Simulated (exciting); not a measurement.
# Core excitons at the F K edge of MgF2

Wanted: the near-edge spectrum and the bound core excitons at the F K edge of MgF2.

Method: X-ray absorption, core-level Bethe-Salpeter equation, exchange and statically screened direct term, Tamm-Dancoff, all-electron LAPW+lo LDA, in exciting sodium.

Report form: the programs' logs are mostly left out.

**1. Set-up**

It takes space group Pnnm (No. 58, orthorhombic). The conventional cell has a = 4.644 Å, b = 4.735 Å, c = 3.092 Å, α = 90.00°, β = 90.00°, γ = 90.00°. Mg has 6 F at 2.02 to 2.03 Å nearest. Nearest to F lie 3 Mg at 2.02 to 2.03 Å. Farther neighbours and most contacts between anions are not listed.

Coordinates:

```cif
data_structure
_symmetry_space_group_name_H-M 'P 1'
_symmetry_Int_Tables_number 1
_cell_length_a 4.6440
_cell_length_b 4.7350
_cell_length_c 3.0923
_cell_angle_alpha 90.000
_cell_angle_beta 90.000
_cell_angle_gamma 90.000
_cell_volume 68.00
loop_
_atom_site_label
_atom_site_type_symbol
_atom_site_fract_x
_atom_site_fract_y
_atom_site_fract_z
_atom_site_occupancy
Mg1 Mg 0.00000 0.00000 0.00000 1
Mg2 Mg 0.50000 0.50000 0.50000 1
F3 F 0.71417 0.67982 0.00000 1
F4 F 0.28583 0.32018 0.00000 1
F5 F 0.21417 0.82018 0.50000 1
F6 F 0.78583 0.17982 0.50000 1
```

Differences between curves are given as r.m.s. difference over r.m.s. height.

**2. Ground state**

The species files are the program's own, with muffin-tin radii set in the input.

The input, input.xml:

```
<input>
  <title>MgF2</title>
  <structure speciespath="." autormt="false" epslat="1.0e-5">
    <crystal>
      <basevect>8.7758408780 0.0000000000 0.0000000000</basevect>
      <basevect>0.0000000000 8.9477643813 0.0000000000</basevect>
      <basevect>0.0000000000 0.0000000000 5.8436567859</basevect>
    </crystal>
    <species speciesfile="Mg.xml" rmt="2.141">
      <atom coord="0.0000000000 0.0000000000 0.0000000000"/>
      <atom coord="0.5000000000 0.5000000000 0.5000000000"/>
    </species>
    <species speciesfile="F.xml" rmt="1.552">
      <atom coord="0.7141680000 0.6798160000 0.0000000000"/>
      <atom coord="0.2858320000 0.3201840000 0.0000000000"/>
      <atom coord="0.2141680000 0.8201840000 0.5000000000"/>
      <atom coord="0.7858320000 0.1798160000 0.5000000000"/>
    </species>
  </structure>
  <groundstate do="fromscratch" xctype="LDA_PW" ngridk="4 3 5" rgkmax="7" gmaxvr="14" nempty="8" swidth="0.001" maxscl="100" epsengy="1e-5"/>
</input>
```

Started as:

```console
> OMP_NUM_THREADS=1 mpirun -n 2 exciting
```

Wall time 1.9 min (2 MPI ranks of Arm Neoverse V1, shared host).

The warnings file holds hints only, no warning.

The mesh shows a gap of 6.53 eV. Core levels (Dirac, from the valence top):

```csv
atom,level,energy (eV)
Mg,1s1/2,-1244.2
F,1s1/2,-646.9
```

**3. A richer basis for the empty states**

Each species file gets more local orbitals, built from u and its energy derivative at 0.15 Ha and u at 0.9 Ha.

input.xml is that of step 2.

The input, SPECIES.xml, added lines:

```
<lo l="L">  <!-- L = 0, 1, 2 -->
  <wf matchingOrder="0" trialEnergy="0.1500" searchE="false"/>
  <wf matchingOrder="1" trialEnergy="0.1500" searchE="false"/>
  <wf matchingOrder="0" trialEnergy="0.9000" searchE="false"/>
</lo>
```

Started as:

```console
> OMP_NUM_THREADS=1 mpirun -n 2 exciting
```

Elapsed: 2.3 min, on 2 MPI ranks.

Against the first ground state the total energy moves by -11 meV an atom and the gap by -0.01 eV.

**4. Screening, kernels and BSE for F atom 3**

The absorber has nearest neighbours 3 Mg at 2.02 Å and 1 F at 2.62 Å (site symmetry m).

Changes to input.xml since step 3:

```diff
@@ -19,3 +19,20 @@
   </structure>
-  <groundstate do="fromscratch" xctype="LDA_PW" ngridk="4 3 5" rgkmax="7" gmaxvr="14" nempty="8" swidth="0.001" maxscl="100" epsengy="1e-5"/>
+  <groundstate do="skip" xctype="LDA_PW" ngridk="4 3 5" rgkmax="7" gmaxvr="14" nempty="8" swidth="0.001" maxscl="100" epsengy="1e-5"/>
+  <xs xstype="BSE" ngridk="3 3 5" ngridq="3 3 5" vkloff="0.097 0.273 0.493" rgkmax="7" nempty="29" gqmax="3" lmaxapwwf="5" lmaxemat="2" broad="0.01654" tevout="true">
+    <energywindow intv="23.567 25.184" points="439"/>
+    <screening screentype="full" nempty="50"/>
+    <BSE xas="true" xasspecies="2" xasatom="1" xasedge="K" bsetype="singlet" nstlxas="1 25"/>
+    <qpointset>
+      <qpoint>0 0 0</qpoint>
+    </qpointset>
+    <plan>
+      <doonly task="xsgeneigvec"/>
+      <doonly task="writepmatxs"/>
+      <doonly task="scrgeneigvec"/>
+      <doonly task="scrwritepmat"/>
+      <doonly task="screen"/>
+      <doonly task="scrcoulint"/>
+      <doonly task="exccoulint"/>
+    </plan>
+  </xs>
 </input>
```

The input, input.xml for the last start (plan only):

```
  <plan>
    <doonly task="bse"/>
  </plan>
```

Started as:

```console
> OMP_NUM_THREADS=1 mpirun -n 2 exciting
> OMP_NUM_THREADS=2 exciting
```

Wall time 20 min (2 MPI ranks).

Wall time by task: xsgeneigvec 27 s, writepmatxs 9.9 s, scrgeneigvec 27 s, scrwritepmat 6.7 s, screen 5.5 min, scrcoulint 6.1 min, exccoulint 7.1 min, bse 12 s.

The F K spectrum of F atom 3 (energy from the Kohn–Sham onset, core level to the lowest empty state found on the meshes used, 653.30 eV; the ground-state mesh sets it, and the shifted mesh has its lowest transition 0.40 eV above it; Im ε scaled to the maximum of the singlet run; cut below the end of the band set):

```csv
E (eV),isotropic,ε ∥ a,ε ∥ b,ε ∥ c
-4.5,0.02,0.02,0.02,0.03
-4.0,0.03,0.03,0.03,0.03
-3.5,0.04,0.03,0.03,0.04
-3.0,0.05,0.04,0.04,0.06
-2.5,0.07,0.06,0.06,0.08
-2.0,0.10,0.09,0.09,0.12
-1.5,0.16,0.14,0.15,0.20
-1.0,0.34,0.27,0.31,0.45
-0.5,0.68,0.68,0.61,0.75
0.0,0.96,0.89,0.81,1.20
0.5,0.95,0.63,0.92,1.29
1.0,0.84,0.80,0.83,0.88
1.5,0.89,0.97,0.81,0.88
2.0,0.77,0.77,0.72,0.82
2.5,0.76,0.64,0.75,0.89
3.0,0.68,0.71,0.67,0.68
3.5,0.60,0.68,0.66,0.47
4.0,0.53,0.57,0.60,0.43
4.5,0.56,0.63,0.62,0.44
5.0,0.52,0.66,0.56,0.35
5.5,0.45,0.56,0.54,0.25
6.0,0.34,0.37,0.42,0.23
6.5,0.24,0.26,0.28,0.20
7.0,0.20,0.22,0.21,0.18
7.5,0.20,0.21,0.20,0.18
8.0,0.20,0.21,0.21,0.17
8.5,0.18,0.19,0.19,0.16
9.0,0.15,0.15,0.14,0.15
9.5,0.12,0.12,0.11,0.14
10.0,0.12,0.10,0.10,0.15
10.5,0.12,0.09,0.09,0.19
11.0,0.13,0.08,0.08,0.23
11.5,0.13,0.08,0.08,0.23
12.0,0.11,0.07,0.09,0.17
12.5,0.10,0.07,0.11,0.13
13.0,0.10,0.07,0.12,0.10
13.5,0.11,0.08,0.15,0.09
14.0,0.14,0.10,0.20,0.12
14.5,0.17,0.15,0.22,0.14
15.0,0.18,0.18,0.20,0.16
15.5,0.20,0.20,0.19,0.19
16.0,0.23,0.23,0.21,0.26
16.5,0.21,0.22,0.17,0.23
17.0,0.18,0.19,0.15,0.22
17.5,0.18,0.18,0.15,0.20
18.0,0.18,0.17,0.15,0.21
18.5,0.17,0.18,0.16,0.18
19.0,0.17,0.19,0.18,0.15
```

Maxima (height): 0.2 eV (1.00), 1.3 eV (0.91), 4.6 eV (0.57) and 16.1 eV (0.23).

The Hamiltonian has 2250 rows. The lowest groups of eigenvalues and the brightest ones, on the scale above (the program counts from the shifted mesh's onset, 0.40 eV higher). Core spinors bring spin-forbidden partners, so dark means forbidden by spin or by symmetry, and the shifted mesh splits states that symmetry would keep together:

```csv
energy (eV),states within 10 meV,relative strength
-1.940,2,0.0092
-0.754,2,0.43
-0.626,2,0.38
-0.306,2,0.72
-0.182,2,0.46
-0.111,1,dark
-0.100,1,1.00
0.167,2,0.82
0.335,2,0.76
0.440,2,0.84
1.226,2,0.64
1.427,2,0.70
```

**5. Independent particles**

Changes to input.xml since step 4:

```diff
@@ -23,3 +23,3 @@
     <screening screentype="full" nempty="50"/>
-    <BSE xas="true" xasspecies="2" xasatom="1" xasedge="K" bsetype="singlet" nstlxas="1 25"/>
+    <BSE xas="true" xasspecies="2" xasatom="1" xasedge="K" bsetype="IP" nstlxas="1 25"/>
     <qpointset>
@@ -28,9 +28,3 @@
     <plan>
-      <doonly task="xsgeneigvec"/>
-      <doonly task="writepmatxs"/>
-      <doonly task="scrgeneigvec"/>
-      <doonly task="scrwritepmat"/>
-      <doonly task="screen"/>
-      <doonly task="scrcoulint"/>
-      <doonly task="exccoulint"/>
+      <doonly task="bse"/>
     </plan>
```

Started as:

```console
> OMP_NUM_THREADS=2 exciting
```

Run time: 1.5 s. Hardware: 2 threads.

Maxima (height): 5.3 eV (0.42), 8.4 eV (0.85), 10.5 eV (0.57) and 18.5 eV (0.28). Against the singlet run the r.m.s. difference is 96 %. Moving the earlier curve by +6.4 eV leaves 35 %. The highest maximum lies at 8.4 eV (0.85), against 0.2 eV (1.00).

**6. Exchange alone**

Changes to input.xml since step 5:

```diff
@@ -23,3 +23,3 @@
     <screening screentype="full" nempty="50"/>
-    <BSE xas="true" xasspecies="2" xasatom="1" xasedge="K" bsetype="IP" nstlxas="1 25"/>
+    <BSE xas="true" xasspecies="2" xasatom="1" xasedge="K" bsetype="RPA" nstlxas="1 25"/>
     <qpointset>
```

Started as:

```console
> OMP_NUM_THREADS=2 exciting
```

It took 14 s on 2 threads.

Maxima (height): 5.3 eV (0.41), 8.4 eV (0.85), 10.5 eV (0.58) and 18.5 eV (0.28). Against the independent-particle run the r.m.s. difference is 2 %.

**7. Another input**

In this try the input is made faulty on purpose, to show what that does.

Changes to input.xml since step 6:

```diff
@@ -22,4 +22,4 @@
     <energywindow intv="23.567 25.184" points="439"/>
-    <screening screentype="full" nempty="50"/>
-    <BSE xas="true" xasspecies="2" xasatom="1" xasedge="K" bsetype="RPA" nstlxas="1 25"/>
+    <screening screentype="full" nempty="3"/>
+    <BSE xas="true" xasspecies="2" xasatom="1" xasedge="K" bsetype="singlet" nstlxas="1 25"/>
     <qpointset>
@@ -28,3 +28,6 @@
     <plan>
-      <doonly task="bse"/>
+      <doonly task="scrgeneigvec"/>
+      <doonly task="scrwritepmat"/>
+      <doonly task="screen"/>
+      <doonly task="scrcoulint"/>
     </plan>
```

The input, input.xml for the last start (plan only):

```
  <plan>
    <doonly task="bse"/>
  </plan>
```

Started as:

```console
> OMP_NUM_THREADS=1 mpirun -n 2 exciting
> OMP_NUM_THREADS=2 exciting
```

Wall time 8.3 min (2 MPI ranks).

Wall time by task: scrgeneigvec 25 s, scrwritepmat 4.6 s, screen 77 s, scrcoulint 6.3 min, bse 12 s.

The input has a fault: far too few empty states in the screening. Against the singlet run the r.m.s. difference is 94 %. Moving the earlier curve by -1.8 eV leaves 45 %. The highest maximum lies at -1.5 eV (2.05), against 0.2 eV (1.00). The first bright state moves from -0.75 to -1.72 eV. Too few states underscreen, so the attraction is too strong.

```csv
E (eV),first run,this run
-5.0,0.02,0.05
-4.0,0.03,0.09
-3.0,0.05,0.23
-2.0,0.10,1.18
-1.0,0.34,1.31
0.0,0.96,0.65
1.0,0.84,0.57
2.0,0.77,0.47
3.0,0.68,0.36
4.0,0.53,0.34
5.0,0.52,0.22
6.0,0.34,0.15
7.0,0.20,0.14
8.0,0.20,0.12
9.0,0.15,0.10
10.0,0.12,0.11
11.0,0.13,0.09
12.0,0.11,0.09
13.0,0.10,0.11
14.0,0.14,0.16
15.0,0.18,0.19
16.0,0.23,0.16
17.0,0.18,0.14
18.0,0.18,0.13
19.0,0.17,0.11
```

**8. Coarser mesh**

Changed against the first singlet run: k mesh from 3×3×5 to 2×2×3.

Changes to input.xml since step 7:

```diff
@@ -20,5 +20,5 @@
   <groundstate do="skip" xctype="LDA_PW" ngridk="4 3 5" rgkmax="7" gmaxvr="14" nempty="8" swidth="0.001" maxscl="100" epsengy="1e-5"/>
-  <xs xstype="BSE" ngridk="3 3 5" ngridq="3 3 5" vkloff="0.097 0.273 0.493" rgkmax="7" nempty="29" gqmax="3" lmaxapwwf="5" lmaxemat="2" broad="0.01654" tevout="true">
+  <xs xstype="BSE" ngridk="2 2 3" ngridq="2 2 3" vkloff="0.097 0.273 0.493" rgkmax="7" nempty="29" gqmax="3" lmaxapwwf="5" lmaxemat="2" broad="0.01654" tevout="true">
     <energywindow intv="23.567 25.184" points="439"/>
-    <screening screentype="full" nempty="3"/>
+    <screening screentype="full" nempty="50"/>
     <BSE xas="true" xasspecies="2" xasatom="1" xasedge="K" bsetype="singlet" nstlxas="1 25"/>
@@ -28,2 +28,4 @@
     <plan>
+      <doonly task="xsgeneigvec"/>
+      <doonly task="writepmatxs"/>
       <doonly task="scrgeneigvec"/>
@@ -32,2 +34,3 @@
       <doonly task="scrcoulint"/>
+      <doonly task="exccoulint"/>
     </plan>
```

The input, input.xml for the last start (plan only):

```
  <plan>
    <doonly task="bse"/>
  </plan>
```

Elapsed: 4.1 min, on 2 MPI ranks.

These settings are cheaper. The spectrum differs from the singlet run by 11 % r.m.s. The highest maximum lies at 0.8 eV (1.01), against 0.2 eV (1.00). The first bright state moves from -0.75 to -0.91 eV. The lowest bare transition of this run lies at 0.99 eV, against 0.40. A coarse mesh samples few band energies, and it inflates the long-range part of the attraction.

```csv
E (eV),first run,this run
-4.0,0.03,0.03
-3.0,0.05,0.05
-2.0,0.10,0.11
-1.0,0.34,0.40
0.0,0.96,0.80
1.0,0.84,0.98
2.0,0.77,0.71
3.0,0.68,0.70
4.0,0.53,0.57
5.0,0.52,0.59
6.0,0.34,0.30
7.0,0.20,0.21
8.0,0.20,0.22
9.0,0.15,0.14
10.0,0.12,0.13
11.0,0.13,0.13
12.0,0.11,0.11
13.0,0.10,0.12
14.0,0.14,0.12
15.0,0.18,0.21
16.0,0.23,0.23
17.0,0.18,0.21
18.0,0.18,0.15
19.0,0.17,0.20
```

**9. From independent particles to the full kernel**

```csv
level,curve passes 0.15 (eV),highest maximum (eV),its height
IP,2.7,8.4,0.85
RPA,2.8,8.4,0.85
singlet,-1.5,0.2,1.00
```

```csv
E (eV),IP,RPA,singlet
-4.0,0.01,0.01,0.03
-3.0,0.01,0.01,0.05
-2.0,0.01,0.01,0.10
-1.0,0.01,0.01,0.34
0.0,0.02,0.02,0.96
1.0,0.05,0.05,0.84
2.0,0.11,0.11,0.77
3.0,0.18,0.18,0.68
4.0,0.25,0.24,0.53
5.0,0.39,0.38,0.52
6.0,0.41,0.40,0.34
7.0,0.56,0.55,0.20
8.0,0.77,0.76,0.20
9.0,0.68,0.69,0.15
10.0,0.52,0.53,0.12
11.0,0.47,0.48,0.13
12.0,0.25,0.25,0.11
13.0,0.21,0.21,0.10
14.0,0.22,0.22,0.14
15.0,0.16,0.17,0.18
16.0,0.19,0.19,0.23
17.0,0.22,0.22,0.18
18.0,0.27,0.27,0.18
19.0,0.27,0.27,0.17
```

**10. Outcome**

```yaml
absorber_and_edge: F K, atom 3
surroundings: nearest neighbours 3 Mg at 2.02 Å and 1 F at 2.62 Å (site symmetry m)
first_bright_state: -0.75 eV from the Kohn–Sham onset, on this mesh
highest_maximum: 0.2 eV
cost_of_the_bse_run: 20 min on 2 MPI ranks of Arm Neoverse V1, shared host; the last task ran on as many threads
```

What this shows: Is a core exciton bound? Yes on this mesh: the first bright state (over 5 % of the brightest) lies at -0.75 eV from the Kohn–Sham onset and at -1.16 eV from the lowest bare transition of its own mesh; weaker or dark states reach down to -1.94 eV. Exchange alone changes the independent-particle spectrum by 1.8 % r.m.s. With 45 k points the binding energies are rough, and fine structure above the first lines is partly noise of the mesh. Exchange and the short-range direct term aren't converged in the kernel cutoff. The zero comes from the unshifted 4×3×5 ground-state mesh; it is exact only where the band minimum lies on that mesh. The Kohn–Sham onset, 653 eV, is no photon energy: the scale needs a rigid shift. No quasiparticle correction widens the gap or stretches the bands. Vibrations and energy-dependent lifetimes are left out. The structure is a Materials Project entry, computed there, and may be a hypothetical form.

[Logs are printed without paths, hosts, clocks, repeated set-up lines and the standing remarks that a program may print on its own settings, such as how far it seeks lower states.]

[Hosts, paths, dates, database ids (printed as entryN), source tags and the programs' standing remarks are cut or masked in the printed files.]
